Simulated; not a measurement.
# Optical spectrum of PbF2 (Fluorocronite), level by level, part 2 of 2

Settings are changed, step by step, from a base run on PbF2 (Fluorocronite). The cell comes from an older database entry, whose edges can differ from later determinations, mostly by under a per cent.

DFT, PBE, plane-wave PAW, default files, scalar-relativistic, independent-particle optical response without local fields.

So far, electronic dielectric constant ε∞, mean over x, y and z (by symmetry where fewer were run): step 2 (spectrum) 3.72.

The database entry behind the starting cell differs from later determinations by our own check (0.1 to 0.3 % short, probably kX units), so it need not match the best structure at ambient conditions.

In doubt: masses and optical values from hybrid runs of this build are listed as unsure, which bears on optical spectra.

## Step 6: Functional r2SCAN

The geometry of step 2 again, with the functional and the cutoff changed.

One rung up from the GGA: a meta-GGA.

This step: DFT, r2SCAN, plane-wave PAW, default files, scalar-relativistic, independent-particle optical response without local fields.

input.yaml

```yaml
crystal:
  lattice:
    - [0.0, 2.96366, 2.96366]
    - [2.96366, 0.0, 2.96366]
    - [2.96366, 2.96366, 0.0]
  atoms:
    - { symbol: Pb, position: [0.0, 0.0, 0.0] }
    - { symbol: F, position: [0.75, 0.75, 0.75] }
    - { symbol: F, position: [0.25, 0.25, 0.25] }
kpoints:
  mp_grid: { grid: [7, 7, 7] }
scf:
  occupations: { method: fixed }
hamiltonian:
  xc: r2scan
  pseudopotentials: { kind: paw }
output:
  optics:
    e_range: [0, 20]
    de: 0.05
    sigma: 0.1
    nscf_kmesh: { grid: [8, 8, 8] }
    bands: { spectra_wanted_up_to: 20 }
```

Total energies of two functionals don't compare. The cutoff isn't typed and follows the default for these files.

Run with:

```
$ dft run input.yaml --threads 4 --pin off --max-ram 8192MiB --backend cpu --events-out ev --progress --plain --runs-dir out
```

Numbers of over 12 decimals in the logs are rounded to 6 here.

The program printed:

```text
[...]
Crystal: 3 atoms, lattice volume = 52.061 Å³
Basis set: ecut = 500 eV, 1363 PW (Γ), exchange–correlation on 128×128×128 points (64 copies of the dense FFT grid, shifted against one another)
Bands: 18, of which v1, the nominal top of the filled ones, is band 14 counted from 1 (13 counted from 0)
[...]
k-points: 20 of 343
[...]
SCF 1 converged in 8 iterations: F = -13542.237929 eV  dr2 = 2.65e-12
[...]
SCF converged after 8 iterations
Free energy (F): -13542.237929 eV
[...]
Fermi energy:    4.637697 eV
[...]
(head of the table of spectra)
# eps_inf(xx yy zz) = 3.436803 3.436803 3.436803
# eps_inf_bands = all
# eps_inf_summed_bands(xx yy zz) = 3.330315 3.330315 3.330315
# eps_inf_completed(xx yy zz) = 3.436803 3.436803 3.436803
# k_sum = mesh_cells
# eps2_relative_error = 0.0011
# eps_inf_relative_error = 0.0039
# f_sum_n_eff(xx yy zz) = 18.929471 18.929471 18.929471 of n_electrons = 28.000000
# f_sum_n_eff_momentum_only(xx yy zz) = 11.116122 11.116122 11.116122
# n_bands = 39
# n_bands_set_by = photon_energy
# valid_up_to_ev = 33.760740
# evaluated_top_ev = 59.450000
# all_electron_strengths = true
# band_completion = completed
# lanczos_steps = 8
# wanted_up_to_ev = 20.000000
# change_inside_cells = 0.0008 (estimated)
```

Elapsed: 11 s, on 4 threads of Intel Xeon Platinum 8259CL at 2.50GHz (Skylake/Cascade Lake), shared host; peak memory 0.98 GiB; 39 s of CPU time.

Numbers from this step:

```
electronic dielectric constant ε∞, mean over x, y and z (by symmetry where fewer were run) : 3.437
absorption onset, first axis (α over 10⁴ cm⁻¹, or the direct gap if that lies higher)      : 5.074 eV
main peak of Im epsilon, first axis                                                        : 8.414 eV
centre of weight of the strongest loss peak in the window                                  : 14.64 eV
least direct gap on the mesh                                                               : 5.074 eV
spectra valid up to                                                                        : 33.76 eV
electrons in the f-sum                                                                     : 18.93
```

The Im ε has structure finer than the step of the table below, so its rows give means over 0.5 eV, whole bins alone (the curve runs from 0 to 20 eV). Peaks (eV: height): base run 5.40: 7.42, 7.15: 6.57, 7.85: 8.07, 9.45: 5.26, 10.95: 2.76, 13.10: 1.79, 19.60: 1.71; functional r2SCAN 5.85: 6.88, 7.70: 6.07, 8.40: 7.50, 10.15: 4.95, 11.35: 2.65, 13.55: 1.63, 18.10: 1.45.

The runs together. Table of Im ε by photon energy; means over each step:

```
photon energy (eV)  base run  functional r2SCAN
               4.0         0                  0
               4.5     0.249                  0
               5.0      2.33              0.243
               5.5      6.26               3.01
               6.0      2.49               5.49
               6.5      3.51               1.56
               7.0      5.22               2.99
               7.5      4.21               4.62
               8.0      6.11               4.05
               8.5      2.49               5.84
               9.0      1.85               2.61
               9.5      4.32               1.44
              10.0      1.83               3.39
              10.5      1.48               3.11
              11.0      2.21               1.66
              11.5      1.16               2.12
              12.0     0.746               1.20
              12.5     0.813              0.691
              13.0      1.60              0.796
              13.5      1.19               1.50
              14.0      1.04               1.07
              14.5     0.435              0.950
              15.0     0.301              0.405
              15.5     0.250              0.244
              16.0     0.707              0.184
              16.5      1.23              0.345
              17.0      1.52              0.807
              17.5      1.47               1.25
              18.0      1.26               1.38
              18.5      1.19               1.29
              19.0      1.31               1.03
              19.5      1.56               1.16
```

ε∞ goes from 3.72 to 3.44, the least direct gap goes from 4.57 to 5.07 eV, the onset goes from 4.57 to 5.07 eV and the main peak goes from 7.84 to 8.41 eV, at 1.8 times the base run's time.

## Step 7: Static response with local fields, r2SCAN

A static field by perturbation theory: the induced potential is included, and the Born charges come with it.

This step: DFT, r2SCAN, plane-wave PAW, default files, scalar-relativistic, static field response by perturbation theory with local fields.

input.yaml, the sections that differ from step 6:

```yaml
dielectric: {}
# crystal, kpoints, scf, hamiltonian: as in step 6
# output: removed
```

The program printed:

```text
[...]
Crystal: 3 atoms, lattice volume = 52.061 Å³
Basis set: ecut = 500 eV, 1363 PW (Γ), exchange–correlation on 128×128×128 points (64 copies of the dense FFT grid, shifted against one another)
Bands: 18, of which v1, the nominal top of the filled ones, is band 14 counted from 1 (13 counted from 0)
[...]
k-points: 40 of 343 (irreducible under 8 space group operations, time reversal used)
[...]
SCF 1 converged in 8 iterations: F = -13542.237929 eV  dr2 = 3.62e-12
[...]
DFPT response loops at Γ: preconditioner auto → none (the input reference at scf.mixing.eps_inf says where Resta's filter doesn't serve); β = 0.50; Broyden in place of MSR1
SCF converged after 8 iterations
Free energy (F): -13542.237929 eV
[...]
Fermi energy:    4.637696 eV
[...]
ε∞ (high-frequency dielectric tensor):
[...]
```

Run time: 8.7 s. Hardware: 4 threads; peak memory 1 GiB; 31 s of CPU time.

This step gave:

- electronic dielectric constant ε∞, mean over x, y and z (by symmetry where fewer were run): 3.172

ε∞ with local fields:

```
3.17 0.00 0.00
0.00 3.17 0.00
0.00 0.00 3.17
```

Diagonal elements. Born, by row:

| atom | Z*xx (e) | Z*yy (e) | Z*zz (e) |
| --- | --- | --- | --- |
| Pb1 | 3.213 | 3.213 | 3.213 |
| F2 | -1.607 | -1.607 | -1.607 |
| F3 | -1.607 | -1.607 | -1.607 |

The ε∞ with local fields is isotropic, 3.17.

## Step 8: Cost and result

Missteps, static runs and runs along another axis are left out of this table.

Times are for 4 threads of Intel Xeon Platinum 8259CL at 2.50GHz (Skylake/Cascade Lake), shared host. The series side by side:

```csv
no.,run,"electronic dielectric constant ε∞, mean over x, y and z (by symmetry where fewer were run)",least direct gap on the mesh (eV),time,memory (GiB)
1,spectrum,3.723,4.565,6 s,0.84
2,"base functional on a coarse mesh, 7×7×7 (k not converged)",3.507,4.677,1.5 s,0.51
3,hybrid HSE06 (k not converged),2.915,5.984,6.9 min,1.4
4,functional LDA,3.850,4.420,6.4 s,0.84
5,functional r2SCAN,3.437,5.074,11 s,0.98
```

## Step 9: What came out

* electronic dielectric constant ε∞, mean over x, y and z (by symmetry where fewer were run) (independent particles): 3.72
* absorption onset, first axis (α over 10⁴ cm⁻¹, or the direct gap if that lies higher): 4.57 eV
* main peak of Im epsilon, first axis: 7.84 eV
* electronic dielectric constant ε∞, mean over x, y and z (by symmetry where fewer were run) (static response with local fields, r2SCAN): 3.17

What this shows: ε∞ moves most in “hybrid HSE06, against base functional on a coarse mesh, 7×7×7” (-17 %), “functional r2SCAN” (-8 %) and “functional LDA” (+3 %). Lines 0.1 eV wide carry a tail of absorption under the direct gap, past the threshold already at 4.52 eV. Across the runs of step 8 the electronic dielectric constant ε∞, mean over x, y and z (by symmetry where fewer were run) runs from 2.91 (hybrid HSE06 (k not converged)) to 3.85 (functional LDA), while the wall time spans a factor of 267. In the base spectrum excitons and phonon-assisted transitions are missing, and so are local fields; PBE gaps are as a rule too small, which pulls the onset down and ε∞ up, while the missing spin-orbit coupling works the other way with such heavy atoms. In the base run ε includes the program's bounded estimate of what the bands above those summed add. Spin-orbit coupling is left out although heavy atoms are present.

[Logs are printed without paths, hosts, clocks, repeated set-up lines and the standing remarks that a program may print on its own settings, such as how far it seeks lower states.]

[Hosts, paths, dates, database ids (printed as entryN), source tags and the programs' standing remarks are cut or masked in the printed files.]
